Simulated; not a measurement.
# B_i (void) in Si3N4 (P6_3/m), charge 0, part 2 of 2

Wanted: the geometry of B_i (void) at charge 0 in Si3N4 (P6_3/m), and the states that it brings. We take a cell of 126 host atoms with 1 B put in.

Plane-wave PAW DFT, PBEsol; relaxation and single points of a defect supercell.

So far: The starting structure; Geometry, PBEsol.

## Step 3: Single point

Level of this step: plane-wave PAW DFT, PBEsol; single point of a neutral defect supercell on the structure relaxed with PBEsol; PAW set soft_1.

The relaxed structure is kept and the sampling changed to a 2×2×2 shifted mesh. This run also reports how far each state near the gap is spread, and the spin density at the nuclei.

The sampling is now a 2×2×2 shifted mesh.

q0_M1.point/input.yaml reads:

```yaml
crystal:
  checkpoint: "../q0_M1.relax.run"
  host: checkpoint
basis:
  ecutwfc: 420
  xc_grid: 2
hamiltonian:
  xc: pbesol
  pseudopotentials: { kind: paw, paw: { folder: soft_1 }, xc_functional: pbe }
kpoints:
  mp_grid: { grid: [2, 2, 2], shift: [0.5, 0.5, 0.5] }
magnetization:
  spin_polarized: true
  initial_magnetization: 1
  spin_locking: { lock_magnetization: hard }
scf:
  occupations: { method: fermi_dirac, width: 0.01 }
  max_iter: 100
output:
  forces: true
  eigenvalues: true
  charged_corrections:
    epsilon: [4.29, 4.29, 4.37]
    static_epsilon: [8.29, 8.29, 8.25]
    defect_position: [0.0, 1.0, 0.666667]
  eigenstates: { localisation: true }
  populations: true
  efg: {}
checkpoint:
  read: "../q0_M1.relax.run"
  write: "../q0_M1.point.run"
  compress: false
  write_wavefunctions: false
  write_every: 100000
```

Launch:

```sh
> dft run input.yaml --threads 4 --pin off --max-ram 15073MiB --backend cpu --events-out ev --progress --plain --runs-dir out
```

Numbers of over 12 decimals in the logs are rounded to 6 here.

The log of the run:

```text
[...]
crystal.checkpoint: the structure is that of <dir>, a `relax` run, at its step 5: its result, under pbesol at a charge of 0 e; 127 atoms read, 0 with a starting moment; crystal.structure_sha256 for this input is
[...]
Crystal: 127 atoms, lattice volume = 1318.628 Å³
Basis set: ecut = 420 eV, 25805 PW (Γ), exchange–correlation on 180×180×120 points (8 copies of the dense FFT grid, shifted against one another)
Bands: 417, of which v1, the nominal top of the filled ones, is band 290 counted from 1 (289 counted from 0)
Symmetry: 1 space group operations
[...]
k-points: 4 of 8 (time reversal used)
[...]
Stability of the state it starts from, as read at its close in the collinear treatment: not read negative (Ritz values of 1 − χ₀K, real part plus size of imaginary part, from 1.0 to 1.1, by its mixing steps under no symmetry); [...]
Starting moments: Σ|m| = 1 μB on 127 of 127 sites; this step starts from the density that it was given
[...]
iter 1 solved again at ethr=7.35e-8 eV; its pass at ethr=3.10e-3 eV (dr2=4.26e-4 eV) is discarded
[...]
SCF iter   5: F=-61110.470024 eV  HF=-61110.470024 eV  |F-HF|=3.06e-10  |Δ(HF+E_count)|=   1.56e-8  Δρ=2.55e-7 (↑2.55e-7 ↓2.40e-7)  dr2=3.20e-9  dr2_m=4.05e-11  M=1.000 μB ∫|m|=1.046 μB  ethr=5.19e-12  ⟨swp⟩=3.2  Hψ=7512  notcnv=0
SCF 1 converged in 5 iterations: F = -61110.470024 eV  dr2 = 3.20e-9
[...]
SCF converged after 5 iterations
Magnetization: 1.0000 μB (290.0000 up, 289.0000 down)
Absolute magnetization: 1.0469 μB (∫|ρ↑−ρ↓|, with the PAW one-centre terms)
[...]
Per-site moments (μB) at R_I (Å): [(0.000361052, 0.714616), (1.4687828987566593e-5, 0.715080), (6.628658998242024e-5, 0.715034), [... 124 left out ...]
Free energy (F): -61110.470024 eV
[...]
Internal energy: -61110.470024 eV  (E = F + TS)
E sigma→0 (E₀):  -61110.470024 eV
Fermi energy:    11.268278 (↑ 11.268278, ↓ 10.267213) eV
[...]
--- Forces (eV/Å), atoms counted from 1 ---
  atom   1  Si     0.00155709    -0.00094613     0.00101807
  atom   2  Si     0.00044601    -0.00159545    -0.00055962
  [... 54 atoms left out ...]
  atom  57  Si    -0.00014136     0.00410519    -0.00030119
  [... 11 atoms left out ...]
  atom  69  N      0.00158216    -0.00097878    -0.00189794
  [... 6 atoms left out ...]
  atom  76  N     -0.00700706     0.00266827    -0.00072012
  [... 7 atoms left out ...]
  atom  84  N     -0.00263985    -0.00213649    -0.00203922
  [... 8 atoms left out ...]
  atom  93  Si    -0.00598520     0.00470694    -0.00094188
  [... 8 atoms left out ...]
  atom 102  Si    -0.00032380    -0.00584849    -0.00071658
  [... 9 atoms left out ...]
  atom 112  N      0.00115812     0.00415444     0.00002928
  [... 4 atoms left out ...]
  atom 117  N      0.01026582    -0.00658723    -0.00135587
  [... 3 atoms left out ...]
  atom 121  N      0.00113119     0.00325209     0.00066631
  [... 5 atoms left out ...]
  atom 127  B     -0.00025366     0.00090939     0.00238485
  max |Σ_I F_I| component: 5.09e-6 eV/Å
--- PAW observables at the nuclei: V_zz in 10²¹ V/m², potentials from the cell's mean, atoms counted from 1 ---
  [... 112 lines on atoms farther from the defect left out ...]
  atom  57  Si V_zz =    +1.087332   η = 0.6467   by run symmetry: allowed
            electrostatic potential = -1359.653133 V   contact ρ = 12820.604208 e/Å³   contact ρ_s (e/Å³): all electrons -0.005315, valence -0.003665
  [... 22 lines on atoms farther from the defect left out ...]
  atom  69  N  V_zz =    -4.306171   η = 0.0699   by run symmetry: allowed
[...]
atom  76  N  V_zz =    -4.310205   η = 0.0695   by run symmetry: allowed
[...]
atom  84  N  V_zz =    -4.307148   η = 0.0696   by run symmetry: allowed
[...]
atom  93  Si V_zz =    +1.080336   η = 0.6519   by run symmetry: allowed
[...]
atom 102  Si V_zz =    +1.073928   η = 0.6570   by run symmetry: allowed
[...]
atom 112  N  V_zz =    -4.318997   η = 0.0710   by run symmetry: allowed
[...]
atom 117  N  V_zz =    -4.319376   η = 0.0702   by run symmetry: allowed
[...]
atom 121  N  V_zz =    -4.319359   η = 0.0708   by run symmetry: allowed
[...]
atom 127  B  V_zz =    -4.072604   η = 0.0002   by run symmetry: allowed
[...]
--- Band table (eV; the first three rows and the last of 8) ---
[...]
[... further k-points left out ...]
--- Löwdin populations: 127 sites ---
  site symbol       q [e]    m [muB]
     0     Si      2.6443     0.0016
     1     Si      2.6443     0.0001
  [... 54 atoms left out ...]
    56     Si      2.6597     0.0066
  [... 11 atoms left out ...]
    68      N      5.8541     0.0060
  [... 6 atoms left out ...]
    75      N      5.8543     0.0061
  [... 7 atoms left out ...]
    83      N      5.8542     0.0060
  [... 8 atoms left out ...]
    92     Si      2.6597     0.0068
  [... 8 atoms left out ...]
   101     Si      2.6596     0.0068
  [... 9 atoms left out ...]
   111      N      5.8546     0.0062
  [... 4 atoms left out ...]
   116      N      5.8546     0.0064
  [... 3 atoms left out ...]
   120      N      5.8547     0.0062
  [... 5 atoms left out ...]
   126      B      3.3272     0.8269
  spilling = 0.014038 (of n_electrons = 579.000000)
```

It took 6.8 min on 4 threads of Arm Neoverse V2, shared host; peak memory 9.9 GiB.

Reading the cycles: dr2 is the Hartree energy of the density residual (eV), the measure of convergence; HF is the Harris–Foulkes estimate of the energy, which meets the free energy F at convergence.

Under PBEsol at a 2×2×2 shifted mesh the largest force component on this structure is 0.01 eV/Å.

From eigenstates.tsv, first k-point; energies on the run's zero. The participation number counts the atoms that a state is spread over, of 127; bands count from 0.

```
spin  band  energy (eV)  occupation  participation  largest share on  share
down   283        7.683        1.00           59.4               N78   0.03
down   284        7.840        1.00           30.2               N62   0.07
down   285        7.842        1.00           30.0              N106   0.06
down   286        7.895        1.00           79.2               N67   0.02
down   287        7.962        1.00           57.1               N62   0.03
down   288        8.588        1.00            5.1              B127   0.41
down   289       11.942        0.00            3.5              B127   0.53
down   290       12.032        0.00            4.2              B127   0.47
down   291       12.044        0.00            4.1              B127   0.48
down   292       12.748        0.00          104.6              Si57   0.02
down   293       12.755        0.00          104.9              Si43   0.02
  up   284        7.838        1.00           30.1               N62   0.07
  up   285        7.840        1.00           29.9              N106   0.06
  up   286        7.887        1.00           78.2               N67   0.02
  up   287        7.960        1.00           56.8               N62   0.03
  up   288        8.172        1.00            7.0              B127   0.32
  up   289       10.756        1.00            2.4              B127   0.64
  up   290       11.787        0.00            3.8              B127   0.50
  up   291       11.796        0.00            3.7              B127   0.50
  up   292       12.743        0.00          102.0              Si57   0.02
  up   293       12.751        0.00          106.3              Si93   0.02
  up   294       12.804        0.00           96.0              Si59   0.02
```

Under PBEsol at the first k-point of a 2×2×2 shifted mesh, the highest filled state is spin up, spread over 2 of 127 atoms, and the lowest empty one, 1.03 eV above it, is spin up, spread over 4 of 127 atoms.

Valence electrons by atom (Löwdin), nearest atoms first, with the excess over far atoms of the same element, which can also hold differences between inequivalent host sites (the log counts sites from 0):

```
 atom  distance from the centre (Å)  electrons  excess
 B127                          0.01      3.327       -
  N84                          2.57      5.854  -0.049
 N117                          2.57      5.855  -0.049
 N121                          2.57      5.855  -0.048
  N69                          2.57      5.854  -0.049
 N112                          2.57      5.855  -0.049
  N76                          2.58      5.854  -0.049
Si102                          2.80      2.660   0.015
```

The largest moments in the atoms' spheres: B127 0.48, N70 0.01, N79 0.01, N75 0.01, N111 0.01, N126 0.01 μB.

Contact couplings A = (2/3) μ0 ge μB gN μN ρs / (2S h), for each element's most abundant magnetic isotope:

```csv
atom,isotope,distance from the centre (Å),contact spin density (e/Å³),A (MHz)
B127,11B,0.01,-0.0660,-14.0
Si51,29Si,3.47,0.0313,-4.1
Si60,29Si,3.47,0.0312,-4.1
Si46,29Si,3.47,0.0311,-4.1
Si85,29Si,3.47,0.0307,-4.0
Si94,29Si,3.47,0.0305,-4.0
Si99,29Si,3.47,0.0305,-4.0
N79,14N,3.27,0.0495,2.4
N70,14N,3.27,0.0494,2.4
N75,14N,3.27,0.0493,2.4
```

From the caveats of place-levels on the PBEsol run of this state at a 2×2×2 shifted mesh, each cut to its opening words:

- charge 0 (1 μB): flagged: stability check not made

## Step 4: Results

| Property | Result |
| --- | --- |
| charge | 0 |
| total moment | 1.00 μB, locked in the input |
| energy gained in the first finished relaxation of this state as set up | 4.67 eV, from the start as set up |
| largest displacement from the places given at the start | 0.06 Å |
| neighbours of B127 | N 2.57, N 2.57, N 2.57, N 2.57, N 2.57, N 2.58 Å |
| highest filled state at the first k-point | spin up, spread over 2 of 127 atoms |
| lowest empty state at the first k-point | 1.03 eV above it, spin up, spread over 4 of 127 atoms |
| largest contact hyperfine coupling | -14.0 MHz (11B, B127) |

In words: At charge 0 the cell relaxes by 4.67 eV from its start (a figure that depends in part on that start) in its first finished relaxation; after the last one (PBEsol) atoms stand up to 0.06 Å from the places given at the start; at the first k-point the highest filled state is spread over 2 of 127 atoms and the lowest empty one lies 1.03 eV above it. place-levels (PBEsol) holds charge 0 at 1 μB, and puts (+1/0) at 2.48 eV (no change of the lowest state) and (0/−1) at 2.39 eV (no change of the lowest state) above the valence top, with a gap of 4.19 eV. The energy fell by 4.671 eV from the randomly displaced start; against the sites as typed, N117 ends farthest off, by 0.06 Å, once the mean shift is taken out. What this leaves open: the images are only 8.7 Å apart; PBEsol makes the gap too small and tends to spread out bound carriers.

[Logs are printed without paths, hosts, clocks, repeated set-up lines and the standing remarks that a program may print on its own settings, such as how far it seeks lower states.]

[Hosts, paths, dates, database ids (printed as entryN), source tags and the programs' standing remarks are cut or masked in the printed files.]

[A defect's name tells the site on which it was built; relaxed atoms can leave that site.]

[For some hosts the program warned that the k-mesh of the response run may be too coarse for force constants and the static dielectric constant; such warnings are not shown here.]
